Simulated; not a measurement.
**Magnetic state of Cr (Chromium) from several starts**

Wanted: the moments of Cr (Chromium) and the energy of each order that was tried.

Calculated with an electronic-structure code; PBEsol; plane-wave spin-polarised DFT, collinear, PAW, self-consistent single point; PAW set soft_1.

Report form: the programs' logs are mostly left out.

## 1. The starting structure

The structure is cubic, space group Im-3m (No. 229). Conventional cell: a = 2.884 Å, b = 2.884 Å, c = 2.884 Å, α = 90.00°, β = 90.00°, γ = 90.00°. Nearest to Cr lie 8 Cr at 2.50 Å.

## 2. Start 1: ferro +

The density is converged from the given moments; the state reached depends on that start.

All moments start parallel, the simplest order.

input.yaml

```yaml
crystal:
  lattice:
    - [-1.44195, 1.44195, 1.44195]
    - [1.44195, -1.44195, 1.44195]
    - [1.44195, 1.44195, -1.44195]
  atoms:
    - { symbol: Cr, position: [0.0, 0.0, 0.0], spin: 2.5 }
magnetization:
  spin_polarized: true
kpoints:
  mp_grid: { grid: [20, 20, 20] }
hamiltonian:
  xc: pbesol
  pseudopotentials: { kind: paw, paw: { folder: soft_1 }, xc_functional: pbe }
scf:
  occupations: { method: fermi_dirac, width: 0.1 }
  lower_state_search: "off"
checkpoint:
  write: ground.run
  compress: false
  write_wavefunctions: false
  write_every: 100000
```

The run is started by

```
dft run input.yaml --threads 4 --pin off --max-ram 8192MiB --backend cpu --events-out ev --progress --plain --runs-dir out
```

The job ended after 1.9 s (4 threads of Arm Neoverse V2, shared host; peak memory 0.29 GiB; 6.1 s of CPU time).

The site moment vanishes on all atoms.

The run ends non-magnetic by the rule used here (no moment over 0.15 μB; the largest is 0.000).

## 3. Run 2 (antiferro q=(1/2,1/2,1/2) +−)

Wavevectors q are in fractions of the reciprocal vectors of the first cell as typed.

Now an order with opposed moments, at the same cutoff and smearing.

This order needs a doubled cell of 2 atoms.

input.yaml, the sections that differ from step 2:

```yaml
crystal:
  lattice:
    - [-2.8839, 2.8839, 2.8839]
    - [0.0, 0.0, 2.8839]
    - [0.0, 2.8839, 0.0]
  atoms:
    - { symbol: Cr, position: [0.0, 0.0, 0.0], spin: 2.5 }
    - { symbol: Cr, position: [0.5, 0.0, 0.0], spin: -2.5 }
kpoints:
  mp_grid: { grid: [10, 20, 20] }
# magnetization, hamiltonian, scf, checkpoint: as in step 2
```

The job ended after 1.9 s (4 threads; peak memory 0.35 GiB).

Site moment by atom:

| atom | site moment (μB) |
| --- | --- |
| Cr1 | 0.930 |
| Cr2 | -0.930 |

The run ends antiferromagnetic, with moments up to 0.930 μB, 8.21 meV an atom below the first run in free energy.

## 4. Order 3, typed as antiferro q=(0,0,1/2) +−

A self-consistent run from these starting moments shows which magnetic state they lead to.

This order needs a doubled cell of 2 atoms.

This run holds the same structure in another cell (a 4.995 → 2.498 Å, b 2.884 → 2.498 Å, c 2.884 → 4.995 Å, α 90.0 → 109.5°, β 54.7 → 109.5°, γ 54.7 → 109.5°).

input.yaml, the sections that differ from step 3:

```yaml
crystal:
  lattice:
    - [-1.44195, 1.44195, 1.44195]
    - [1.44195, -1.44195, 1.44195]
    - [2.8839, 2.8839, -2.8839]
  atoms:
    - { symbol: Cr, position: [0.0, 0.0, 0.0], spin: 2.5 }
    - { symbol: Cr, position: [0.0, 0.0, 0.5], spin: -2.5 }
kpoints:
  mp_grid: { grid: [20, 20, 10] }
# magnetization, hamiltonian, scf, checkpoint: as in step 3
```

Wall time 7.5 s (4 threads); peak memory 0.6 GiB; 28 s of CPU time.

The site moment vanishes on all atoms.

The run ends non-magnetic by the rule used here (no moment over 0.15 μB; the largest is 0.000).

## 5. Energies of the orders

Lowest of the starts tried; no proof of the ground state; «order kept» is no where a typed moment turned over or fell under 0.15 μB. Ranking, by row:

```
                 typed order        final state  order kept  energy over the lowest (meV an atom)  energy (meV a magnetic atom)  largest moment (μB)  net moment (μB a cell)  atoms
antiferro q=(1/2,1/2,1/2) +-  antiferromagnetic         yes                                     0                             0                 0.93                       0      2
    antiferro q=(0,0,1/2) +-       non-magnetic          no                                 8.211                         8.211                    0                       0      2
                     ferro +       non-magnetic          no                                 8.211                         8.211                    0                       0      1
```

## 6. What came out

| Item | Value |
| --- | --- |
| lowest state found | antiferromagnetic (typed antiferro q=(1/2,1/2,1/2) +−) |
| largest site moment in that state | 0.930 μB |
| net moment a cell in that state | 0 μB |
| next state | non-magnetic, 8.21 meV a magnetic atom higher |

Of the runs that finished, the antiferromagnetic state from the start «antiferro q=(1/2,1/2,1/2) +−» lies lowest, with moments up to 0.930 μB, 8.2 meV a magnetic atom below the next, a non-magnetic state. That difference is the free energy gained by forming the moments at this smearing; at zero width it is larger. 2 of 3 starts lost or turned typed moments, so their energies belong to the state reached, not the one typed. These are free energies at a smearing of 0.1 eV.

What this leaves open: Only free energies at a smearing of 0.1 eV are compared; with states at the Fermi level the differences shift at zero width. Only the starts of this study were tried; further patterns, canted and longer-period orders are not in the ranking. The cell is a database entry; whether it is the phase that this substance takes at low temperature was not checked, so the results belong to this structure alone. The program's own search for lower states was off in the run that this rests on.

[Logs and program files are shortened in this print: banners, set-up blocks, solver, clock and traceback lines can be left out without a mark of their own.]

[Logs are printed without paths, hosts, clocks, repeated set-up lines and the standing remarks that a program may print on its own settings, such as how far it seeks lower states.]

[Hosts, paths, dates, database ids (printed as entryN), source tags and the programs' standing remarks are cut or masked in the printed files.]

[Where a cell is said to come from a database of computed structures, the database is the Materials Project.]
